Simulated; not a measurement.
# Al2O3 (R-3c): Cd_Al, q = +1

How does the lattice of Al2O3 (R-3c) respond to Cd_Al at charge +1, and which states lie at the filling edge? The model is a cell of 80 host atoms with 1 Al taken out and 1 Cd put in.

Method: plane-wave PAW DFT, PBEsol; relaxation and single points of a defect supercell at fixed charge in a uniform background.

## 1. Starting point

The cell holds 80 atoms: 31 Al, 1 Cd and 48 O. Cell: a = 10.278 Å, b = 10.278 Å, c = 10.278 Å, α = 55.3°, β = 55.3°, γ = 55.3°. It derives from Al2O3 (space group R-3c). Nearest the centre at fractional (0.426, 0.426, 0.426): Cd2 at 0.00 Å, O49 at 1.86 Å, O20 at 1.86 Å, O26 at 1.86 Å, O47 at 1.97 Å, O25 at 1.97 Å, O18 at 1.97 Å, Al1 at 2.66 Å. The cell carries charge +1.

Known beforehand: the electronic dielectric constant, (3.29, 3.29, 3.26), and the static one, (9.66, 9.66, 11.75), from a response run on this crystal (DFPT, PBEsol) at that run's own cell.

The cell's shortest repeat is 9.5 Å.

## 2. Relaxing the atoms, PBEsol

Random displacements of about 0.05 Å break the site symmetry at the start, so that the relaxation can reach a distorted minimum if there is one. Forces are taken at one point at (¼, ¼, ¼). The cell holds 1 electron fewer than the neutral one, with a uniform background that keeps it neutral on the whole.

qp1.relax/input.yaml

```yaml
crystal:
  lattice:
    - [4.77330533, 2.75586912, 8.67524507]
    - [-4.77330533, 2.75586912, 8.67524507]
    - [0.0, -5.51173823, 8.67524507]
  atoms:
    - { symbol: Al, position: [0.3239766, 0.3239766, 0.3239766] }
    - { symbol: Cd, position: [0.4260234, 0.4260234, 0.4260234] }
    - { symbol: Al, position: [0.0739766, 0.0739766, 0.0739766] }
    - { symbol: Al, position: [0.1760234, 0.1760234, 0.1760234] }
    - { symbol: O, position: [0.22208415, 0.02791585, 0.375] }
    - { symbol: O, position: [0.47208415, 0.125, 0.27791585] }
    - { symbol: O, position: [0.02791585, 0.375, 0.22208415] }
    - { symbol: O, position: [0.375, 0.22208415, 0.02791585] }
    - { symbol: O, position: [0.125, 0.27791585, 0.47208415] }
    - { symbol: O, position: [0.27791585, 0.47208415, 0.125] }
    - { symbol: Al, position: [0.3239766, 0.3239766, 0.8239766] }
    - { symbol: Al, position: [0.4260234, 0.4260234, 0.9260234] }
    - { symbol: Al, position: [0.0739766, 0.0739766, 0.5739766] }
    - { symbol: Al, position: [0.1760234, 0.1760234, 0.6760234] }
    - { symbol: O, position: [0.22208415, 0.02791585, 0.875] }
    - { symbol: O, position: [0.47208415, 0.125, 0.77791585] }
    - { symbol: O, position: [0.02791585, 0.375, 0.72208415] }
    - { symbol: O, position: [0.375, 0.22208415, 0.52791585] }
    - { symbol: O, position: [0.125, 0.27791585, 0.97208415] }
    - { symbol: O, position: [0.27791585, 0.47208415, 0.625] }
    - { symbol: Al, position: [0.3239766, 0.8239766, 0.3239766] }
    - { symbol: Al, position: [0.4260234, 0.9260234, 0.4260234] }
    - { symbol: Al, position: [0.0739766, 0.5739766, 0.0739766] }
    - { symbol: Al, position: [0.1760234, 0.6760234, 0.1760234] }
    - { symbol: O, position: [0.22208415, 0.52791585, 0.375] }
    - { symbol: O, position: [0.47208415, 0.625, 0.27791585] }
    - { symbol: O, position: [0.02791585, 0.875, 0.22208415] }
    - { symbol: O, position: [0.375, 0.72208415, 0.02791585] }
    - { symbol: O, position: [0.125, 0.77791585, 0.47208415] }
    - { symbol: O, position: [0.27791585, 0.97208415, 0.125] }
    - { symbol: Al, position: [0.3239766, 0.8239766, 0.8239766] }
    - { symbol: Al, position: [0.4260234, 0.9260234, 0.9260234] }
    - { symbol: Al, position: [0.0739766, 0.5739766, 0.5739766] }
    - { symbol: Al, position: [0.1760234, 0.6760234, 0.6760234] }
    - { symbol: O, position: [0.22208415, 0.52791585, 0.875] }
    - { symbol: O, position: [0.47208415, 0.625, 0.77791585] }
    - { symbol: O, position: [0.02791585, 0.875, 0.72208415] }
    - { symbol: O, position: [0.375, 0.72208415, 0.52791585] }
    - { symbol: O, position: [0.125, 0.77791585, 0.97208415] }
    - { symbol: O, position: [0.27791585, 0.97208415, 0.625] }
    - { symbol: Al, position: [0.8239766, 0.3239766, 0.3239766] }
    - { symbol: Al, position: [0.9260234, 0.4260234, 0.4260234] }
    - { symbol: Al, position: [0.5739766, 0.0739766, 0.0739766] }
    - { symbol: Al, position: [0.6760234, 0.1760234, 0.1760234] }
    - { symbol: O, position: [0.72208415, 0.02791585, 0.375] }
    - { symbol: O, position: [0.97208415, 0.125, 0.27791585] }
    - { symbol: O, position: [0.52791585, 0.375, 0.22208415] }
    - { symbol: O, position: [0.875, 0.22208415, 0.02791585] }
    - { symbol: O, position: [0.625, 0.27791585, 0.47208415] }
    - { symbol: O, position: [0.77791585, 0.47208415, 0.125] }
    - { symbol: Al, position: [0.8239766, 0.3239766, 0.8239766] }
    - { symbol: Al, position: [0.9260234, 0.4260234, 0.9260234] }
    - { symbol: Al, position: [0.5739766, 0.0739766, 0.5739766] }
    - { symbol: Al, position: [0.6760234, 0.1760234, 0.6760234] }
    - { symbol: O, position: [0.72208415, 0.02791585, 0.875] }
    - { symbol: O, position: [0.97208415, 0.125, 0.77791585] }
    - { symbol: O, position: [0.52791585, 0.375, 0.72208415] }
    - { symbol: O, position: [0.875, 0.22208415, 0.52791585] }
    - { symbol: O, position: [0.625, 0.27791585, 0.97208415] }
    - { symbol: O, position: [0.77791585, 0.47208415, 0.625] }
    - { symbol: Al, position: [0.8239766, 0.8239766, 0.3239766] }
    - { symbol: Al, position: [0.9260234, 0.9260234, 0.4260234] }
    - { symbol: Al, position: [0.5739766, 0.5739766, 0.0739766] }
    - { symbol: Al, position: [0.6760234, 0.6760234, 0.1760234] }
    - { symbol: O, position: [0.72208415, 0.52791585, 0.375] }
    - { symbol: O, position: [0.97208415, 0.625, 0.27791585] }
    - { symbol: O, position: [0.52791585, 0.875, 0.22208415] }
    - { symbol: O, position: [0.875, 0.72208415, 0.02791585] }
    - { symbol: O, position: [0.625, 0.77791585, 0.47208415] }
    - { symbol: O, position: [0.77791585, 0.97208415, 0.125] }
    - { symbol: Al, position: [0.8239766, 0.8239766, 0.8239766] }
    - { symbol: Al, position: [0.9260234, 0.9260234, 0.9260234] }
    - { symbol: Al, position: [0.5739766, 0.5739766, 0.5739766] }
    - { symbol: Al, position: [0.6760234, 0.6760234, 0.6760234] }
    - { symbol: O, position: [0.72208415, 0.52791585, 0.875] }
    - { symbol: O, position: [0.97208415, 0.625, 0.77791585] }
    - { symbol: O, position: [0.52791585, 0.875, 0.72208415] }
    - { symbol: O, position: [0.875, 0.72208415, 0.52791585] }
    - { symbol: O, position: [0.625, 0.77791585, 0.97208415] }
    - { symbol: O, position: [0.77791585, 0.97208415, 0.625] }
  host:
    repeats: [2, 2, 2]
    atoms:
      - { symbol: Al, position: [0.6479532, 0.6479532, 0.6479532] }
      - { symbol: Al, position: [0.8520468, 0.8520468, 0.8520468] }
      # ... 8 more atoms of the perfect host
total_charge: 1
basis:
  ecutwfc: 420
  xc_grid: 2
hamiltonian:
  xc: pbesol
  pseudopotentials: { kind: paw, paw: { folder: soft_1 }, xc_functional: pbe }
kpoints:
  mp_grid: { grid: [1, 1, 1], shift: [0.25, 0.25, 0.25] }
scf:
  occupations: { method: fixed }
  max_iter: 100
output:
  forces: true
  charged_corrections:
    epsilon: [3.29, 3.29, 3.26]
    static_epsilon: [9.66, 9.66, 11.75]
    defect_position: [0.426023, 0.426023, 0.426023]
relax:
  f_tol: 0.02
  max_steps: 80
  random_displacement: { amplitude: 0.05, seed: 3973 }
checkpoint:
  write: "../qp1.relax.run"
  compress: false
  write_wavefunctions: true
  write_every: 100000
```

Launch:

```bash
$ dft run input.yaml --threads 4 --pin off --max-ram 7536MiB --backend cpu --events-out ev --progress --plain --runs-dir out
```

Numbers of over 12 decimals in the logs are rounded to 6 here.

Log:

```text
[... repeated set-up lines and file paths are left out, and long positions are rounded to six places ...]
Engine: dft, aarch64-unknown-linux-gnu
Pseudopotentials: kind: paw
Pseudopotential: Al, paw, valence charge 3, recommended cutoff 420 eV (normal), soft_1/Al.paw
Pseudopotential: Cd, paw, valence charge 20, recommended cutoff 420 eV (normal), soft_1/Cd.paw
Pseudopotential: O, paw, valence charge 6, recommended cutoff 420 eV (normal), soft_1/O.paw
Functional definition: PBEsol
  exchange = pbesol_x
  correlation = pbesol_c
Crystal: 80 atoms, lattice volume = 684.717 Å³
Basis set: ecut = 420 eV, 13355 PW (Γ), exchange–correlation on 144×144×144 points (8 copies of the dense FFT grid, shifted against one another)
Bands: 280, of which v1, the nominal top of the filled ones, is band 200 counted from 1 (199 counted from 0)
Symmetry: 1 space group operations
k-points: 1
Non-local potential: Al, projectors of the file, l = 0: 2, l = 1: 2, l = 2: 1
Non-local potential: Cd, projectors of the file, l = 0: 3, l = 1: 2, l = 2: 2, l = 3: 1
Non-local potential: O, projectors of the file, l = 0: 2, l = 1: 2, l = 2: 1
PAW form: soft (Blöchl's): semilocal exchange-correlation on the pseudo side does not see the compensation charge
PAW frozen core: Al, regenerated for the run's functional, and the local potential with it (the file was generated under x = pbe(κ = 0.804, μ = 0.219515), c = pbe(β = 0.066725))
PAW frozen core: Cd, regenerated for the run's functional, and the local potential with it (the file was generated under x = pbe(κ = 0.804, μ = 0.219515), c = pbe(β = 0.066725))
PAW frozen core: O, regenerated for the run's functional, and the local potential with it (the file was generated under x = pbe(κ = 0.804, μ = 0.219515), c = pbe(β = 0.066725))
PAW one-centre angular grid: Al, 110 points (default); XC on 64 Gauss nodes
PAW one-centre angular grid: Cd, 590 points (default); XC on 64 Gauss nodes
PAW one-centre angular grid: O, 110 points (default); XC on 64 Gauss nodes
Initial density: superposition of atomic densities (chi_scale 0.1, normalization cell, long waves kept (reshape's long-wave potential 0.68 eV rms))
Initial wavefunctions: pseudopotential atomic-orbital guess
Functional: x = pbesol(κ = 0.804, μ = 0.123457), c = pbesol(β = 0.046)
SCF iter   1: F=—  HF=-51523.368509 eV  |F-HF|=—  |Δ(HF+E_count)|=         —  Δρ=1.26e-1  dr2=1.26e2  ethr=3.10e-3  ⟨swp⟩=5.0  Hψ=855  notcnv=0  defer=78
preconditioner: auto → Resta (q_TF=auto, 2.494 Å⁻¹)  ε∞=3.3  [insulator: Δε(μ)=0.043 eV  Ē_g=18.444 eV  n_scr=174 (ndim 8)  ℏωp=28.1 eV  f_vac=0.000  ε∞_Penn≈3.3]
SCF iter   2: F=—  HF=-51489.853101 eV  |F-HF|=—  |Δ(HF+E_count)|=    3.35e1  Δρ=4.95e-2  dr2=1.12e1  ethr=3.10e-3  ⟨swp⟩=4.0  Hψ=642  notcnv=0  defer=78
SCF iter   3: F=—  HF=-51488.200032 eV  |F-HF|=—  |Δ(HF+E_count)|=    1.65e0  Δρ=3.49e-2  dr2=6.34e0  ethr=2.80e-3  ⟨swp⟩=2.0  Hψ=399  notcnv=0  defer=78
SCF iter   4: F=—  HF=-51488.173542 eV  |F-HF|=—  |Δ(HF+E_count)|=   2.65e-2  Δρ=2.99e-2  dr2=5.33e0  ethr=1.58e-3  ⟨swp⟩=3.0  Hψ=403  notcnv=0  defer=78
SCF iter   5: F=—  HF=-51487.429481 eV  |F-HF|=—  |Δ(HF+E_count)|=   7.44e-1  Δρ=1.80e-2  dr2=2.11e0  ethr=1.33e-3  ⟨swp⟩=2.0  Hψ=290  notcnv=0  defer=78
SCF iter   6: F=—  HF=-51487.241019 eV  |F-HF|=—  |Δ(HF+E_count)|=   1.88e-1  Δρ=1.60e-2  dr2=1.72e0  ethr=5.29e-4  ⟨swp⟩=3.0  Hψ=283  notcnv=0  defer=78
SCF iter   7: F=—  HF=-51487.111999 eV  |F-HF|=—  |Δ(HF+E_count)|=   1.29e-1  Δρ=1.05e-2  dr2=7.48e-1  ethr=4.30e-4  ⟨swp⟩=2.0  Hψ=205  notcnv=0  defer=78
SCF iter   8: F=—  HF=-51487.136414 eV  |F-HF|=—  |Δ(HF+E_count)|=   2.44e-2  Δρ=1.02e-2  dr2=7.03e-1  ethr=1.87e-4  ⟨swp⟩=2.0  Hψ=289  notcnv=0  defer=77
SCF iter   9: F=—  HF=-51487.108134 eV  |F-HF|=—  |Δ(HF+E_count)|=   2.83e-2  Δρ=7.45e-3  dr2=3.74e-1  ethr=1.76e-4  ⟨swp⟩=1.0  Hψ=204  notcnv=0  defer=77
SCF iter  10: F=—  HF=-51487.096539 eV  |F-HF|=—  |Δ(HF+E_count)|=   1.16e-2  Δρ=2.30e-3  dr2=3.68e-2  ethr=9.36e-5  ⟨swp⟩=2.0  Hψ=205  notcnv=0  defer=77
SCF iter  11: F=—  HF=-51487.097277 eV  |F-HF|=—  |Δ(HF+E_count)|=   7.37e-4  Δρ=3.08e-3  dr2=6.51e-2  ethr=9.19e-6  ⟨swp⟩=2.0  Hψ=205  notcnv=0  defer=78
SCF iter  12: F=—  HF=-51487.097097 eV  |F-HF|=—  |Δ(HF+E_count)|=   1.80e-4  Δρ=2.64e-3  dr2=4.81e-2  ethr=9.19e-6  ⟨swp⟩=2.0  Hψ=205  notcnv=0  defer=77
SCF iter  13: F=—  HF=-51487.096390 eV  |F-HF|=—  |Δ(HF+E_count)|=   7.07e-4  Δρ=1.19e-3  dr2=9.70e-3  ethr=9.19e-6  ⟨swp⟩=1.0  Hψ=204  notcnv=0  defer=77
SCF iter  14: F=—  HF=-51487.096682 eV  |F-HF|=—  |Δ(HF+E_count)|=   2.92e-4  Δρ=2.19e-4  dr2=3.37e-4  ethr=2.42e-6  ⟨swp⟩=1.0  Hψ=280  notcnv=0  defer=77
SCF iter  15: F=—  HF=-51487.096679 eV  |F-HF|=—  |Δ(HF+E_count)|=   3.05e-6  Δρ=5.35e-5  dr2=1.98e-5  ethr=8.43e-8  ⟨swp⟩=1.0  Hψ=204  notcnv=0  defer=77
SCF iter  16: F=-51487.096671 eV  HF=-51487.096679 eV  |F-HF|=7.74e-6  |Δ(HF+E_count)|=   3.01e-8  Δρ=3.48e-5  dr2=8.29e-6  ethr=2.50e-9  ⟨swp⟩=3.0  Hψ=632  notcnv=0
SCF 1 converged in 16 iterations: F = -51487.096671 eV  dr2 = 8.29e-6
  greatest PAW one-centre occupation: 1.000 electrons in one spin orbital (limit 2), on the Cd atom at site 1 (counted from 0), in its partial waves of l = 0
relax step   1: F+E_penalty+E_count = -51487.09667135 eV  Δ(F+E_penalty+E_count) = +0.000e0 eV  max|allowed force component| = 4.644e0 eV/Å  Δτ_max = 0.0000 Å  (16 SCF iters, dr2 threshold 1.00e-5 eV, accepted)
[... the SCF cycles and remarks between the steps are left out from here to the last step ...]
relax step   2: F+E_penalty+E_count = -51489.65385432 eV  Δ(F+E_penalty+E_count) = -2.557e0 eV  max|allowed force component| = 1.815e0 eV/Å  Δτ_max = 0.1151 Å  (14 SCF iters, dr2 threshold 1.00e-4 eV, accepted)
relax step   3: F+E_penalty+E_count = -51490.55062316 eV  Δ(F+E_penalty+E_count) = -8.968e-1 eV  max|allowed force component| = 2.501e-1 eV/Å  Δτ_max = 0.0983 Å  (12 SCF iters, dr2 threshold 1.00e-4 eV, accepted)
relax step   4: F+E_penalty+E_count = -51490.57737833 eV  Δ(F+E_penalty+E_count) = -2.676e-2 eV  max|allowed force component| = 4.861e-2 eV/Å  Δτ_max = 0.0205 Å  (11 SCF iters, dr2 threshold 3.91e-6 eV, accepted)
relax step   5: F+E_penalty+E_count = -51490.57899927 eV  Δ(F+E_penalty+E_count) = -1.621e-3 eV  max|allowed force component| = 3.469e-2 eV/Å  Δτ_max = 0.0081 Å  (11 SCF iters, accepted)
SCF iter   1: F=—  HF=-51490.578778 eV  |F-HF|=—  |Δ(HF+E_count)|=         —  Δρ=5.92e-4  dr2=2.74e-3  ethr=1.93e-6  ⟨swp⟩=4.0  Hψ=496  notcnv=0  defer=78
SCF iter   2: F=—  HF=-51490.583331 eV  |F-HF|=—  |Δ(HF+E_count)|=   4.55e-3  Δρ=4.58e-3  dr2=1.65e-1  ethr=6.84e-7  ⟨swp⟩=2.0  Hψ=438  notcnv=0  defer=78  recentre
SCF iter   3: F=—  HF=-51490.578653 eV  |F-HF|=—  |Δ(HF+E_count)|=   4.68e-3  Δρ=1.54e-4  dr2=1.66e-4  ethr=6.84e-7  ⟨swp⟩=2.0  Hψ=380  notcnv=0  defer=78
SCF iter   4: F=—  HF=-51490.578633 eV  |F-HF|=—  |Δ(HF+E_count)|=   1.97e-5  Δρ=3.27e-4  dr2=8.41e-4  ethr=4.15e-8  ⟨swp⟩=2.0  Hψ=403  notcnv=0  defer=76
SCF iter   5: F=—  HF=-51490.578646 eV  |F-HF|=—  |Δ(HF+E_count)|=   1.33e-5  Δρ=2.62e-4  dr2=5.40e-4  ethr=4.15e-8  ⟨swp⟩=2.0  Hψ=205  notcnv=0  defer=76
SCF iter   6: F=—  HF=-51490.578600 eV  |F-HF|=—  |Δ(HF+E_count)|=   4.66e-5  Δρ=1.02e-4  dr2=8.12e-5  ethr=4.15e-8  ⟨swp⟩=1.0  Hψ=204  notcnv=0  defer=76
SCF iter   7: F=—  HF=-51490.579124 eV  |F-HF|=—  |Δ(HF+E_count)|=   5.24e-4  Δρ=2.13e-5  dr2=3.50e-6  ethr=2.03e-8  ⟨swp⟩=1.0  Hψ=204  notcnv=0  defer=76
SCF iter   8: F=—  HF=-51490.579124 eV  |F-HF|=—  |Δ(HF+E_count)|=   1.35e-7  Δρ=5.23e-6  dr2=2.15e-7  ethr=8.76e-10  ⟨swp⟩=2.0  Hψ=205  notcnv=0  defer=76
SCF iter   9: F=-51490.579124 eV  HF=-51490.579124 eV  |F-HF|=3.30e-8  |Δ(HF+E_count)|=   1.07e-8  Δρ=2.35e-6  dr2=4.14e-8  ethr=2.50e-11  ⟨swp⟩=4.0  Hψ=654  notcnv=0
SCF 6 converged in 9 iterations: F = -51490.579124 eV  dr2 = 4.14e-8
relax step   6: F+E_penalty+E_count = -51490.57912350 eV  Δ(F+E_penalty+E_count) = -1.242e-4 eV  max|allowed force component| = 3.669e-3 eV/Å  Δτ_max = 0.0023 Å  (9 SCF iters, accepted)
NSCF: frozen V_eff on 1 k-points
the band table was solved once a step of the walk had ended and its energy, with any forces and stress, was formed, with the checks that follow a solve (1429 applications of the Hamiltonian). They found nothing against the state; [...]
SCF converged after 9 iterations
Free energy (F): -51490.579124 eV
Harris-Foulkes:  -51490.579124 eV  (|F-HF|=3.30e-8)
Internal energy: -51490.579124 eV  (E = F + TS)
E sigma→0 (E₀):  -51490.579124 eV
Fermi energy:    8.100759 eV
--- Per-component energies (eV) ---
  E_band       = 54.071042
  E_kinetic    = 9496.880345
  E_local      = -20013.236345  (includes V_loc(G=0)·N_el)
  E_nonlocal   = 2943.273012
  E_hartree    = 7984.353684
  E_xc         = -4788.773190
  E_vxc        = -5568.528054  (∫ρ·V_xc dr)
  E_paw        = -25748.553341  (= ΣΔE_a)
  E_vpaw       = -2773.062746  (= ΣTr[D̂ρ^β])
  E_aug_tail   = 0.038309  (compensation charges beyond the density's cutoff)
  E_ewald      = -21367.190689
  E_core_change = 2.629092  (= ΣΔE_core)
  E_smearing   = -0.000000  (= −TS)
  E_closure    = -0.000000  (closes the sum)
  E_deformation_potential = 18.782552  (in the stress; not in F)
  Σ components = -51490.579124   (vs F -51490.579124, Δ=0.00e0)
--- Forces (eV/Å), atoms counted from 1 ---
  atom   1  Al    -0.00085774    -0.00027765     0.00366840
  atom   2  Cd     0.00308953     0.00117172     0.00010205
  [... 15 atoms left out ...]
  atom  18  O      0.00163195    -0.00171516     0.00030635
  [... 1 atom left out ...]
  atom  20  O     -0.00181080     0.00081016    -0.00167236
  [... 4 atoms left out ...]
  atom  25  O     -0.00269672    -0.00086165    -0.00034158
  atom  26  O      0.00029771     0.00069907    -0.00240115
  [... 20 atoms left out ...]
  atom  47  O      0.00007949     0.00114215     0.00114390
  [... 1 atom left out ...]
  atom  49  O     -0.00220830    -0.00137842    -0.00243326
  [... 3 atoms left out ...]
  atom  53  Al     0.00122809     0.00155729    -0.00277432
  [... 9 atoms left out ...]
  atom  63  Al     0.00012277     0.00089165    -0.00305311
  [... 17 atoms left out ...]
  max |Σ_I F_I| component: 3.31e-5 eV/Å
--- Charged-cell corrections in eV (Makov–Payne, q = +1.000 e, ε = [9.660, 9.660, 11.750]) ---
  F (periodic)     = -51490.579124  (uncorrected; the corrections below are reported, never added to it)
  E_corr1          = +0.228800  (monopole, q²α_M/2ε̄L, of the cell on which ε is isotropic)
  F Makov-Payne    = -51490.350324  (F + E_corr1; no measured alignment; for a localised charge, not one spread in a band: unchecked)
  no potential alignment in this run, which stands beside a crystal: run the host's input off dft write-host-input, and read the two finished runs by dft place-levels (neither reads a slab, a wire or a sheet, whose cell leaves a vacuum)
--- Band table (eV) ---
  k-point 0: bands = ["-92.5068", "-53.6262", "-53.6259", "-53.6155", [... 272 left out ...] "20.7232", "20.8438", "20.9745", "20.9830"]
--- Relaxed structure (6 steps of the walk, 6 accepted, 0 SCFs on fresh bases) ---
  F+E_penalty+E_count = -51490.57912350 eV   max|allowed force component| = 3.669e-3 eV/Å
  atoms:
    - { symbol: Al, position: [0.322923, 0.323274, 0.322803] }
    - { symbol: Cd, position: [0.430417, 0.430816, 0.430338] }
    [... 15 atoms left out ...]
    - { symbol: O, position: [0.377656, 0.206158, 0.528941] }
    [... 1 atom left out ...]
    - { symbol: O, position: [0.254076, 0.475369, 0.650508] }
    [... 4 atoms left out ...]
    - { symbol: O, position: [0.205802, 0.529424, 0.377550] }
    - { symbol: O, position: [0.475016, 0.650966, 0.253972] }
    [... 20 atoms left out ...]
    - { symbol: O, position: [0.529053, 0.378028, 0.205669] }
    [... 1 atom left out ...]
    - { symbol: O, position: [0.650594, 0.254451, 0.474900] }
    [... 3 atoms left out ...]
    - { symbol: Al, position: [0.577858, 0.066729, 0.576452] }
    [... 9 atoms left out ...]
    - { symbol: Al, position: [0.576552, 0.578239, 0.066255] }
    [... 17 atoms left out ...]
```

Elapsed: 66 s, on 4 threads of Arm Neoverse V1, shared host; peak memory 1.4 GiB.

Relaxation path:

```csv
step,energy less that of the first step (eV),largest force component (eV/Å)
1,0.0000,4.6438
2,-2.5572,1.8150
3,-3.4540,0.2501
4,-3.4807,0.0486
5,-3.4823,0.0347
6,-3.4825,0.0037
```

The atoms that moved most (Å, from the sites as typed, ahead of the random displacement, the mean shift of all atoms taken out):

```csv
atom,dx,dy,dz,length
O20,-0.128,-0.199,0.037,0.239
O26,-0.108,0.210,0.037,0.239
O49,0.236,-0.011,0.037,0.239
O47,-0.007,0.100,-0.112,0.151
O18,0.090,-0.044,-0.112,0.150
O25,-0.083,-0.056,-0.112,0.150
Cd2,0.000,0.000,0.111,0.111
Al11,0.015,-0.053,0.030,0.063
```

The largest force component ends at 0.0037 eV/Å, within the tolerance of 0.02 eV/Å. The energy fell by 3.48 eV, counted from the randomly displaced start.

Neighbours of Cd2 at the end:

```csv
atom,distance (Å)
O20,2.046
O26,2.046
O49,2.046
O25,2.188
O18,2.189
O47,2.189
Al1,2.798
Al33,2.881
Al63,2.881
Al53,2.881
```

(Part 1 of 2 ends here.)

[Logs are printed without paths, hosts, clocks, repeated set-up lines and the standing remarks that a program may print on its own settings, such as how far it seeks lower states.]

[Hosts, paths, dates, database ids (printed as entryN), source tags and the programs' standing remarks are cut or masked in the printed files.]

[A defect's name tells the site on which it was built; relaxed atoms can leave that site.]

[For some hosts the program warned that the k-mesh of the response run may be too coarse for force constants and the static dielectric constant; such warnings are not shown here.]
